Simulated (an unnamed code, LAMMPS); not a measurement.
# Li+ triflate in gamma-butyrolactone and sulfolane and fluoroethylene carbonate at 410 K (233 atoms): a short ab initio trajectory

Wanted: a short trajectory of Li+ triflate in gamma-butyrolactone and sulfolane and fluoroethylene carbonate at 410 K (233 atoms) with its pair distributions.

Calculated with the unnamed code; Kohn-Sham DFT, PBE+D3(BJ), PAW (set soft_2), plane waves.

This is a report of a sequence of runs, with most program output left out.

## Step 1: The starting structure

The cell holds 233 atoms: 45 O, 9 S, 65 C, 101 H, 11 F and 2 Li. Its edges and angles: a = 14.108 Å, b = 14.108 Å, c = 14.108 Å, α = 90.0°, β = 90.0°, γ = 90.0°. 5 gamma-butyrolactone, 7 sulfolane, 5 fluoroethylene carbonate, 2 Li+, 2 triflate placed at random, at 1.25 g/cm³; overlaps pushed apart, then 10 ps at 550 K with Joung-Cheatham ions (J. Phys. Chem. B 112, 9020 (2008)); MMFF94 bonds, angles, torsions, charges and radii (Halgren, J. Comput. Chem. 17, 490 (1996)) in harmonic and 12-6 forms; charges of ions scaled by 0.8. Snapshot after 30 ps at 410 K and fixed volume.

Before any run, some limits are plain. The network of contacts between molecules at the start is that of the classical potential that made the cell. The density was typed from a rule of thumb and may lie off the real one at this temperature. Sampling is at Γ alone, for a cell whose shortest periodic width is 14 Å.

## Step 2: How the cell was made

A classical potential makes the cell.

This step: classical MD, Joung-Cheatham ions (J. Phys. Chem. B 112, 9020 (2008)); MMFF94 bonds, angles, torsions, charges and radii (Halgren, J. Comput. Chem. 17, 490 (1996)) in harmonic and 12-6 forms; charges of ions scaled by 0.8 (LAMMPS 22 Jul 2025 - Update 4).

in.lmp

```
# Li+ triflate in gamma-butyrolactone and sulfolane and fluoroethylene carbonate
units real
atom_style full
boundary p p p
bond_style harmonic
angle_style harmonic
dihedral_style opls
improper_style harmonic
special_bonds lj 0 0 0.5 coul 0 0 0.75
read_data data.lmp
neigh_modify delay 0 every 1 check yes one 4000
comm_modify cutoff 12.0
timestep 0.5
thermo_style custom step time temp pe press density
thermo_modify norm yes
# push overlapping molecules apart
pair_style soft 2.6
pair_coeff * * 0.0
variable a equal ramp(1,60)
fix ad all adapt 1 pair soft a * * v_a
velocity all create 550 48921 mom yes dist gaussian
fix lim all nve/limit 0.03
fix lan all langevin 550 550 50 48922 zero yes
thermo 1000
run 3000 post no
unfix ad
pair_style lj/cut/coul/long 9.0
pair_modify mix arithmetic tail yes
pair_coeff 1 1 0.0763 3.0960   # O
pair_coeff 2 2 0.2681 3.4180   # S
pair_coeff 3 3 0.0678 3.3680   # C
pair_coeff 4 4 0.0216 2.5400   # H
pair_coeff 5 5 0.0763 2.9870   # O
pair_coeff 6 6 0.0678 3.4070   # C
# [... 21 lines left out ...]
compute msd all msd com yes
thermo 7500
fix md all nvt temp 410 410 100
run 30000 post no
print "== T410: mean square displacement over the hold $(c_msd[4]:%.2f) A^2"
unfix md
uncompute msd
write_dump all custom T410.dump id type xs ys zs modify sort id
```

Started as:

```console
$ lmp -in in.lmp -log none -nocite
```

The input also reads data.lmp (atoms, bonds and types; not printed here).

## Step 3: Single point at the start

The forces at the start show how far the geometry lies from a minimum of this functional.

input.yaml

```yaml
crystal:
  lattice:
    - [14.10825, 0.0, 0.0]
    - [0.0, 14.10825, 0.0]
    - [0.0, 0.0, 14.10825]
  atoms:
    - { symbol: O, position: [0.80763, 0.21704, 0.84996] }
    - { symbol: S, position: [0.86805, 0.29919, 0.8477] }
    - { symbol: O, position: [0.97392, 0.29707, 0.84904] }
    - { symbol: C, position: [0.83011, 0.37922, 0.75942] }
    - { symbol: C, position: [0.77734, 0.45744, 0.80669] }
    - { symbol: C, position: [0.82887, 0.46482, 0.90097] }
    - { symbol: C, position: [0.8342, 0.36673, 0.94392] }
    - { symbol: H, position: [0.89198, 0.4073, 0.71712] }
    - { symbol: H, position: [0.78326, 0.33304, 0.7057] }
    - { symbol: H, position: [0.78048, 0.52163, 0.76797] }
    - { symbol: H, position: [0.70751, 0.43631, 0.8173] }
    - { symbol: H, position: [0.91085, 0.48794, 0.8977] }
    - { symbol: H, position: [0.79221, 0.50867, 0.94494] }
    - { symbol: H, position: [0.8877, 0.35471, 0.00168] }
    - { symbol: H, position: [0.76729, 0.33528, 0.97093] }
    - { symbol: O, position: [0.0653, 0.09683, 0.42578] }
    - { symbol: S, position: [0.09948, 0.04154, 0.50598] }
    - { symbol: O, position: [0.16494, 0.96148, 0.50224] }
    - { symbol: C, position: [0.14715, 0.11699, 0.59011] }
    - { symbol: C, position: [0.09496, 0.10234, 0.68513] }
    - { symbol: C, position: [0.99565, 0.09141, 0.65143] }
    - { symbol: C, position: [0.99928, 0.01084, 0.57906] }
    - { symbol: H, position: [0.21958, 0.10081, 0.6054] }
    - { symbol: H, position: [0.1369, 0.19061, 0.56478] }
    - { symbol: H, position: [0.11538, 0.03626, 0.71936] }
    - { symbol: H, position: [0.10291, 0.15976, 0.7394] }
    - { symbol: H, position: [0.94345, 0.06985, 0.70984] }
    - { symbol: H, position: [0.97312, 0.15943, 0.61681] }
    - { symbol: H, position: [0.0046, 0.94244, 0.61858] }
    - { symbol: H, position: [0.9313, 0.0136, 0.54331] }
    - { symbol: O, position: [0.51052, 0.88132, 0.35798] }
    - { symbol: S, position: [0.54111, 0.79905, 0.41024] }
    [... 195 atom lines left out ...]
    - { symbol: C, position: [0.18133, 0.03485, 0.03799] }
    - { symbol: F, position: [0.12235, 0.11217, 0.04007] }
    - { symbol: F, position: [0.15706, 0.98386, 0.95878] }
    - { symbol: F, position: [0.27118, 0.07568, 0.03027] }
    - { symbol: Li, position: [0.0435, 0.11065, 0.26447] }
    - { symbol: Li, position: [0.71966, 0.65174, 0.33364] }
kpoints:
  mp_grid: { grid: [1, 1, 1] }
hamiltonian:
  xc: pbe
  dispersion: d3bj
scf:
  occupations: { method: fixed }
output:
  forces: true
```

Started as:

```console
$ dft run input.yaml --threads 4 --pin off --max-ram 8192MiB --backend cpu --events-out ev --progress --plain --runs-dir out
```

Wall time 48 s (4 threads of Arm Neoverse V2, shared host); peak memory 4 GiB; 3 min of CPU time.

Numbers from this run:

```yaml
free_energy: -60853.8916 eV
free_energy_per_atom: -261.1755 eV/atom
scf_cycles: 11
r_m_s_force_component: 1.151 eV/Å
longest_force: 5.609 eV/Å
fermi_energy: -0.6506 eV
```

The r.m.s. force component of 1.2 eV/Å sets the starting point.

Neighbours are counted within 1.34 Å (H-C), 1.85 Å (C-C), 1.73 Å (C-O), 1.62 Å (C-F), 2.21 Å (C-S), 1.88 Å (O-S), 2.27 Å (O-Li).

Length of the force by element and coordination:

```csv
element,coordination,atoms,mean length of the force (eV/Å),spread,least,most
C,all,65,2.37,1.18,0.496,5.61
C,3,10,2.73,1.32,0.857,5.61
C,4,55,2.30,1.13,0.496,5.13
F,all,11,1.33,0.551,0.621,2.50
H,all,101,1.30,0.916,0.236,5.26
Li,all,2,0.620,0.146,0.474,0.765
Li,3,1,0.765,0,0.765,0.765
Li,4,1,0.474,0,0.474,0.474
O,all,45,1.59,0.700,0.465,3.41
O,1,23,1.62,0.707,0.719,3.41
O,2,22,1.56,0.693,0.465,2.88
S,all,9,2.41,0.720,1.28,3.62
```

## Step 4: Dynamics at 410 K

A Nosé–Hoover thermostat steers the temperature while disturbing the dynamics little. The time step is 0.5 fs, short enough for the stretching of bonds to hydrogen.

Changes to input.yaml since step 3:

```diff
@@ -16 +16,8 @@
   forces: true
+md:
+  timestep: 0.5
+  n_steps: 60
+  ensemble: nvt_nose_hoover
+  temperature: 410
+  initial_velocities: maxwell_boltzmann
+  seed: 8442
```

Run time: 27 min. Hardware: 4 threads; peak memory 4 GiB.

The program notes that it switched symmetry off.

The trajectory, sampled:

```csv
time (fs),T (K),potential (meV/atom),conserved (meV/atom)
0.0,410,0.0,0.00
2.0,449,-5.2,-0.13
4.0,436,-3.4,-0.05
6.0,448,-4.9,-0.05
8.0,494,-10.9,-0.11
10.0,482,-9.4,-0.09
12.0,474,-8.4,-0.05
14.0,483,-9.6,-0.12
16.0,421,-1.6,-0.01
18.0,427,-2.4,-0.08
20.0,431,-3.0,-0.09
22.0,414,-0.8,-0.03
24.0,458,-6.7,-0.12
26.0,455,-6.3,-0.07
28.0,447,-5.3,-0.04
30.0,474,-8.9,-0.10
```

Mean square displacement from the first frame to the last: O 0.031 Å², S 0.013 Å², C 0.033 Å², H 0.11 Å², F 0.033 Å², Li 0.050 Å².

Mean square displacement against time lag:

```csv
time lag (fs),C (Å²),F (Å²),H (Å²),Li (Å²),O (Å²),S (Å²)
0.50,2.7e-5,1.4e-5,2.7e-4,2.2e-5,1.7e-5,9.1e-6
1.00,1.1e-4,5.7e-5,0.00108,8.9e-5,6.7e-5,3.6e-5
1.50,2.4e-4,1.3e-4,0.00240,2.0e-4,1.5e-4,8.1e-5
2.50,6.6e-4,3.6e-4,0.00637,5.5e-4,4.1e-4,2.2e-4
3.50,0.00128,7.0e-4,0.0117,0.00106,8.0e-4,4.3e-4
4.00,0.00165,9.2e-4,0.0147,0.00138,0.00104,5.6e-4
4.50,0.00207,0.00116,0.0178,0.00173,0.00130,7.0e-4
5.00,0.00252,0.00143,0.0209,0.00213,0.00160,8.5e-4
6.50,0.00410,0.00239,0.0303,0.00352,0.00263,0.00139
7.00,0.00468,0.00276,0.0333,0.00405,0.00302,0.00159
7.50,0.00530,0.00316,0.0363,0.00461,0.00343,0.00180
8.00,0.00593,0.00358,0.0392,0.00521,0.00385,0.00202
8.50,0.00659,0.00402,0.0421,0.00583,0.00430,0.00224
10.00,0.00869,0.00548,0.0508,0.00790,0.00574,0.00294
10.50,0.00942,0.00600,0.0538,0.00865,0.00624,0.00318
11.00,0.0102,0.00654,0.0568,0.00942,0.00676,0.00342
11.50,0.0109,0.00710,0.0599,0.0102,0.00729,0.00367
12.50,0.0124,0.00826,0.0660,0.0119,0.00838,0.00415
13.50,0.0140,0.00947,0.0717,0.0137,0.00949,0.00464
14.00,0.0148,0.0101,0.0744,0.0146,0.0101,0.00487
15.00,0.0163,0.0114,0.0788,0.0165,0.0112,0.00534
```

The drift taken off is the plain mean over atoms, not the centre of mass, so with hydrogen in the cell the heavy atoms' values at short lags are too large.

Over the second half of 30 fs the temperature averages 440 K, rising from about 426 to 457 K (means over the first and last quarter of that half). The conserved energy stays within 0.14 meV/atom, peak to peak. From first frame to last H has the largest mean square displacement, 0.11 Å² at the end; the farthest move is 0.74 Å. The run spans 0.03 ps, too short for its means to be equilibrium values.

## Step 5: Local order late in the run

The g(r) is a mean over the second half; what follows it is taken at the last frame.

Bonds before and after, by the cutoffs listed below:

```csv
pair,bonds before,bonds after,mean before (Å),mean after (Å),spread before (Å),spread after (Å)
H-C,101,101,1.092,1.103,0.042,0.036
C-C,41,41,1.506,1.528,0.037,0.037
C-O,40,40,1.341,1.360,0.081,0.105
C-F,11,11,1.371,1.385,0.019,0.025
C-S,16,16,1.764,1.896,0.052,0.046
O-S,20,20,1.450,1.457,0.022,0.027
O-Li,9,9,2.053,2.073,0.176,0.164
```

Density 1.25 g/cm³, 12.05 Å³ an atom.

Mean of 17 frames. Pair distribution functions g(r), in bins of 0.2 Å:

```csv
r (Å),total,H-H,H-C,H-O,H-F,H-S,H-Li
1.00,1.73,0.00,7.12,0.00,0.00,0.00,0.00
1.20,1.99,0.00,7.03,0.00,0.00,0.00,0.00
1.40,1.15,0.00,0.00,0.00,0.00,0.00,0.00
1.60,0.82,0.26,0.00,0.00,0.00,0.00,0.00
1.80,0.67,2.85,0.00,0.00,0.00,0.00,0.00
2.00,0.50,0.32,0.57,0.80,1.47,0.00,0.00
2.20,1.46,0.48,3.94,0.75,0.72,0.16,0.00
2.40,1.21,1.45,0.72,0.61,0.61,4.54,0.00
2.60,0.94,1.67,0.22,1.17,1.40,1.13,0.00
2.80,1.02,1.27,0.60,1.77,0.75,0.55,0.00
3.00,0.91,1.20,0.86,1.40,0.97,1.30,0.00
3.20,0.87,0.91,0.93,1.16,1.20,0.87,0.85
3.40,0.89,0.66,1.24,0.94,1.20,0.82,0.21
3.60,0.86,0.67,0.87,0.79,0.82,1.76,0.89
3.80,0.81,0.77,0.68,0.83,0.75,1.19,0.93
4.00,0.84,1.07,0.76,0.88,0.87,0.94,0.72
4.20,0.96,1.00,0.76,1.21,1.13,0.80,1.93
4.40,0.96,1.01,0.93,1.27,0.95,0.60,1.46
4.60,0.99,0.94,0.96,1.12,1.04,0.72,0.61
4.80,1.00,0.91,1.12,0.81,1.12,0.75,0.96
5.00,1.00,0.98,1.01,0.94,0.94,0.84,0.97
5.20,1.04,1.01,0.94,1.00,1.02,0.90,1.13
5.40,1.03,0.99,0.97,0.91,1.31,0.79,1.73
5.60,1.04,1.09,0.99,1.01,1.04,0.96,1.78
5.80,1.02,0.91,1.05,0.98,1.03,0.84,1.43
6.00,1.04,0.94,1.15,1.02,1.21,1.18,0.96
6.20,1.08,0.98,1.14,1.04,1.10,1.30,0.78
6.40,1.11,1.05,1.11,1.15,1.01,1.12,0.83
```

Bonds by pair of elements; cutoffs follow the first minimum of g(r), held within bounds set by covalent radii, and pairs that aren't listed don't count as bonded:

```csv
pair A-B,cutoff (Å),bonds,mean length (Å),spread (Å),shortest (Å),B about A,A about B
H-C,1.34,101,1.10,0.036,1.02,1,1.55
C-C,1.85,41,1.53,0.037,1.45,1.26,1.26
C-O,1.73,40,1.36,0.105,1.17,0.615,0.889
C-F,1.62,11,1.39,0.025,1.34,0.169,1
C-S,2.21,16,1.90,0.046,1.81,0.246,1.78
O-S,1.93,20,1.46,0.027,1.42,0.444,2.22
O-Li,2.58,9,2.07,0.164,1.79,0.2,4.5
```

How many atoms have how many bonded neighbours:

```csv
element,mean,1,2,3,4,5
C,3.85,0,0,10,55,0
F,1,11,0,0,0,0
H,1,101,0,0,0,0
Li,4.5,0,0,0,1,1
O,1.53,21,24,0,0,0
S,4,0,0,0,9,0
```

Bond angles (no mean is given where the spread exceeds 20°):

```csv
angle,count,mean (°),spread (°)
C-C-H,149,112,5.5
H-C-H,48,109,5.3
C-S-O,34,109,4.8
H-C-S,28,106,5.9
C-C-O,25,110,9.6
```

Bond length by coordination (bonds to H left out):

```csv
element,coordination,atoms,mean bond length (Å)
C,3,10,1.35
C,4,55,1.55
Li,4,1,2.00
Li,5,1,2.14
O,1,21,1.36
O,2,24,1.53
```

Rings of the network by King's shortest-path rule, up to 12 atoms, one path for each pair of neighbours; H, halogens, alkali and alkaline-earth atoms are left out, and the last column divides by all other atoms, bonded or not:

```csv
ring size (atoms),rings,per network atom
5,17,0.143
```

With the cutoffs above, 85 % of C atoms have 4, all F atoms have 1, all H atoms have 1 and 50 % of Li atoms have 4 and as many 5 bonded neighbours. The C-C-H angle averages 112° with a spread of 6°. All rings counted have 5 atoms.

(Part 1 of 2 ends here.)

[Logs are printed without paths, hosts, clocks, repeated set-up lines and the standing remarks that a program may print on its own settings, such as how far it seeks lower states.]

[Hosts, paths, dates, database ids (printed as entryN), source tags and the programs' standing remarks are cut or masked in the printed files.]

[The MMFF94 radii named for the starting cell were scaled by 0.96; in molecules described by MMFF94, hydrogen bound to N, O or S took a small fixed 12-6 site in their place.]
